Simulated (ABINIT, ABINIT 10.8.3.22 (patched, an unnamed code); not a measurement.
**RbBr (Pm-3m): G0W0 on several meshes in ABINIT**

Wanted: mesh dependence and cost of G0W0 for RbBr (Pm-3m).

Calculated with ABINIT 10.8.3.22 (patched build); LDA and many-body steps on it, plane waves.

Report form: the programs' logs are mostly left out.

## Step 1: Set-up

It takes space group Pm-3m (No. 221, cubic). Conventional cell: a = 4.126 Å, b = 4.126 Å, c = 4.126 Å, α = 90.00°, β = 90.00°, γ = 90.00°. Nearest to Rb lie 8 Br at 3.57 Å. Nearest to Br lie 8 Rb at 3.57 Å. Farther neighbours and most contacts between anions are not listed.

The cell and positions are those that the Materials Project relaxed with its own functionals (PBE, PBE+U or r2SCAN), kept fixed. This is not the form that RbBr usually takes at ambient conditions.

## Step 2: Empty states on the mesh, 4×4×4 mesh, 134 bands

This step: ABINIT 10.8.3.22 (patched build); DFT, LDA, plane waves, norm-conserving pseudopotentials.

The sums over transitions need many empty states on a uniform mesh; this step solves for them.

The input, run.abi:

```
acell 3*1.0 Angstrom
rprim 
  4.126077300000 0.000000000000 0.000000000000
  0.000000000000 4.126077300000 0.000000000000
  0.000000000000 0.000000000000 4.126077300000
ntypat 2
znucl 37 35
natom 2
typat 1 2
xred 
  0.000000000000 0.000000000000 0.000000000000
  0.500000000000 0.500000000000 0.500000000000
pp_dirpath "pseudos"
pseudos "Rb.upf, Br.upf"
ecut 18
ngkpt 4 4 4
nshiftk 1
shiftk 0 0 0
kptopt 1
chksymbreak 0
iscf -2
irdden 1
istwfk *1
nband 134
nbdbuf 12
tolwfr 1e-09
nstep 60
prtvol 0
indata_prefix "in"
outdata_prefix "out"
tmpdata_prefix "tmp"
```

Run with:

```console
abinit run.abi > log
```

The job ended after 62 s (1 MPI rank of Arm Neoverse V2, shared host; peak memory 0.09 GiB).

This step gave:

| Item | Value |
| --- | --- |
| gap | 3.673 eV |
| k of the valence top | 0.5, 0.5, 0 |
| k of the conduction bottom | 0, 0, 0 |
| least direct gap | 3.832 eV |
| k points computed | 10 |
| lowest point of the top converged band, above the valence top | 72.8661 eV |

On this mesh the gap is 3.673 eV.

The density comes from a self-consistent run that is not shown.

## Step 3: Screening, 4×4×4 mesh, 54 bands, screening to 114.3 eV

The RPA dielectric matrix is built and inverted for each q.

This step: RPA screening on LDA, plane waves, norm-conserving pseudopotentials.

Changes to run.abi since step 2:

```diff
@@ -20,10 +20,11 @@
 chksymbreak 0
-iscf -2
-irdden 1
 istwfk *1
-nband 134
-nbdbuf 12
-tolwfr 1e-09
-nstep 60
-prtvol 0
+occopt 1
+irdwfk 1
+optdriver 3
+nband 54
+ecuteps 4.2
+inclvkb 2
+awtr 1
+symchi 1
 indata_prefix "in"
```

Run with:

```console
abinit run.abi > log
```

Elapsed: 24 s, on 1 MPI rank; peak memory 0.19 GiB.

Numbers from this step:

* ε∞ with local fields, on this mesh, along the program's q direction: 2.854
* the same without local fields: 3.389
* plasma frequency: 17.72 eV
* plane waves in the screening matrix: 179

Local fields lower ε∞ by 16 %. On a Γ-centred mesh this coarse the value itself is usually too large, while a short band sum pulls it down.

## Step 4: 4×4×4

The self-energy is evaluated for the states that the input lists, and the levels follow from it, in one-shot runs by the linearised quasiparticle equation.

This step: G0W0 on LDA, plane waves, norm-conserving pseudopotentials.

Changes to run.abi since step 3:

```diff
@@ -23,8 +23,17 @@
 irdwfk 1
-optdriver 3
+optdriver 4
 nband 54
+gwcalctyp 0
+ecutsigx 18
+symsigma 1
+nkptgw 2
+kptgw 
+  0.5000000000 0.5000000000 0.0000000000
+  0.0000000000 0.0000000000 0.0000000000
+bdgw 
+  6 10
+  6 11
 ecuteps 4.2
-inclvkb 2
-awtr 1
-symchi 1
+irdscr 1
+ppmodel 1
 indata_prefix "in"
```

Run with:

```console
abinit run.abi > log
```

Wall time 12 s (1 MPI rank); peak memory 0.21 GiB.

Numbers from this step:

| Property | Result |
| --- | --- |
| G0W0 gap on the points computed | 6.122 eV |
| starting gap on the mesh | 3.673 eV |
| k of the valence top | 0.5, 0.5, 0 |
| k of the conduction bottom | 0, 0, 0 |
| Z at the valence top | 0.808 |
| Z at the conduction bottom | 0.857 |
| least direct G0W0 gap on the computed points | 6.298 eV |

The gap on the mesh goes from 3.67 eV to 6.12 eV, a correction of +2.45 eV.

## Step 5: Empty states on the mesh, 2×2×2 mesh, 58 bands

This step: DFT, LDA, plane waves, norm-conserving pseudopotentials.

Changes to run.abi since step 4:

```diff
@@ -15,3 +15,3 @@
 ecut 18
-ngkpt 4 4 4
+ngkpt 2 2 2
 nshiftk 1
@@ -20,20 +20,10 @@
 chksymbreak 0
+iscf -2
+irdden 1
 istwfk *1
-occopt 1
-irdwfk 1
-optdriver 4
-nband 54
-gwcalctyp 0
-ecutsigx 18
-symsigma 1
-nkptgw 2
-kptgw 
-  0.5000000000 0.5000000000 0.0000000000
-  0.0000000000 0.0000000000 0.0000000000
-bdgw 
-  6 10
-  6 11
-ecuteps 4.2
-irdscr 1
-ppmodel 1
+nband 58
+nbdbuf 4
+tolwfr 1e-09
+nstep 60
+prtvol 0
 indata_prefix "in"
```

Run with:

```console
abinit run.abi > log
```

It took 7.6 s on 1 MPI rank; peak memory 0.06 GiB.

This step gave:

```
gap                                                           : 3.673 eV
k of the valence top                                          : 0.5, 0.5, 0
k of the conduction bottom                                    : 0, 0, 0
least direct gap                                              : 3.832 eV
k points computed                                             : 4
lowest point of the top converged band, above the valence top : 37.20 eV
```

On this mesh the gap is 3.673 eV.

## Step 6: Screening, 2×2×2 mesh, 54 bands, screening to 114.3 eV

This step: RPA screening on LDA, plane waves, norm-conserving pseudopotentials.

Changes to run.abi since step 5:

```diff
@@ -20,10 +20,11 @@
 chksymbreak 0
-iscf -2
-irdden 1
 istwfk *1
-nband 58
-nbdbuf 4
-tolwfr 1e-09
-nstep 60
-prtvol 0
+occopt 1
+irdwfk 1
+optdriver 3
+nband 54
+ecuteps 4.2
+inclvkb 2
+awtr 1
+symchi 1
 indata_prefix "in"
```

Run with:

```console
abinit run.abi > log
```

Run time: 3.8 s. Hardware: 1 MPI rank; peak memory 0.11 GiB.

Numbers from this step:

```
ε∞ with local fields, on this mesh, along the program's q direction : 3.608
the same without local fields                                       : 4.226
plasma frequency                                                    : 17.72 eV
plane waves in the screening matrix                                 : 179
```

## Step 7: 2×2×2

This step: G0W0 on LDA, plane waves, norm-conserving pseudopotentials.

Changes to run.abi since step 6:

```diff
@@ -23,8 +23,17 @@
 irdwfk 1
-optdriver 3
+optdriver 4
 nband 54
+gwcalctyp 0
+ecutsigx 18
+symsigma 1
+nkptgw 2
+kptgw 
+  0.5000000000 0.5000000000 0.0000000000
+  0.0000000000 0.0000000000 0.0000000000
+bdgw 
+  6 10
+  6 11
 ecuteps 4.2
-inclvkb 2
-awtr 1
-symchi 1
+irdscr 1
+ppmodel 1
 indata_prefix "in"
```

Run with:

```console
abinit run.abi > log
```

The job ended after 5.4 s (1 MPI rank; peak memory 0.12 GiB).

Numbers from this step:

| Item | Value |
| --- | --- |
| G0W0 gap on the points computed | 5.96 eV |
| starting gap on the mesh | 3.673 eV |
| k of the valence top | 0.5, 0.5, 0 |
| k of the conduction bottom | 0, 0, 0 |
| Z at the valence top | 0.807 |
| Z at the conduction bottom | 0.848 |
| least direct G0W0 gap on the computed points | 6.128 eV |

Against G0W0 in ABINIT (4×4×4 mesh, 54 bands, screening to 114.3 eV, Godby-Needs plasmon pole), the gap moves by −0.162 eV.

## Step 8: The runs together

Times are wall times on 1 MPI rank of Arm Neoverse V2, shared host, good to a factor of about two. A run's time includes the screening step that it read.

| run | mesh | bands | screening cutoff (eV) | DFT gap (eV) | gap on the mesh (eV) | direct (eV) | ε∞ used | time |
| --- | --- | --- | --- | --- | --- | --- | --- | --- |
| 4×4×4 | 4×4×4 | 54 | 114.3 | 3.673 | 6.122 | 6.298 | 2.85 | 36 s |
| 2×2×2 | 2×2×2 | 54 | 114.3 | 3.673 | 5.960 | 6.128 | 3.61 | 9.2 s |

## Step 9: Results

```yaml
4x4x4: 6.122 eV
2x2x2: 5.960 eV
known_limits: not at the basis limit; no spin-orbit coupling; coarse k mesh
```

In words: 2×2×2: −0.162 eV against 4×4×4. Bands and cutoff are finite, so the gap is not at the basis limit. The miss can reach some tenths of an eV and take either sign; the mesh is an error of its own. In the G0W0 runs levels were corrected at 2 k points alone, so a gap called «on the mesh» is the least over those, and an edge elsewhere would be missed. The 4×4×4 mesh is coarse for this cell, which bears on the long-range parts of exchange and screening. The many-body steps are scalar-relativistic: spin-orbit coupling is not in them.

[Paths, hosts, dates, memory and timing lines, banners, echoed tables and standing remarks are left out of the program output.]

[Logs are printed without paths, hosts, clocks, repeated set-up lines and the standing remarks that a program may print on its own settings, such as how far it seeks lower states.]

[Runs of the session that timed out or met a known fault of the program may be left out.]

[Hosts, paths, dates, database ids (printed as entryN), source tags and the programs' standing remarks are cut or masked in the printed files.]

[G0W0 gaps are taken among the corrected bands and points alone; a level outside them can change the order at an edge.]

[Where the unnamed code stands beside ABINIT at settings called matched, ABINIT's density can come from a denser mesh and the files from another edition; pairs whose starting gaps differed by over 0.03 eV were left out, so agreement reads better than it is.]
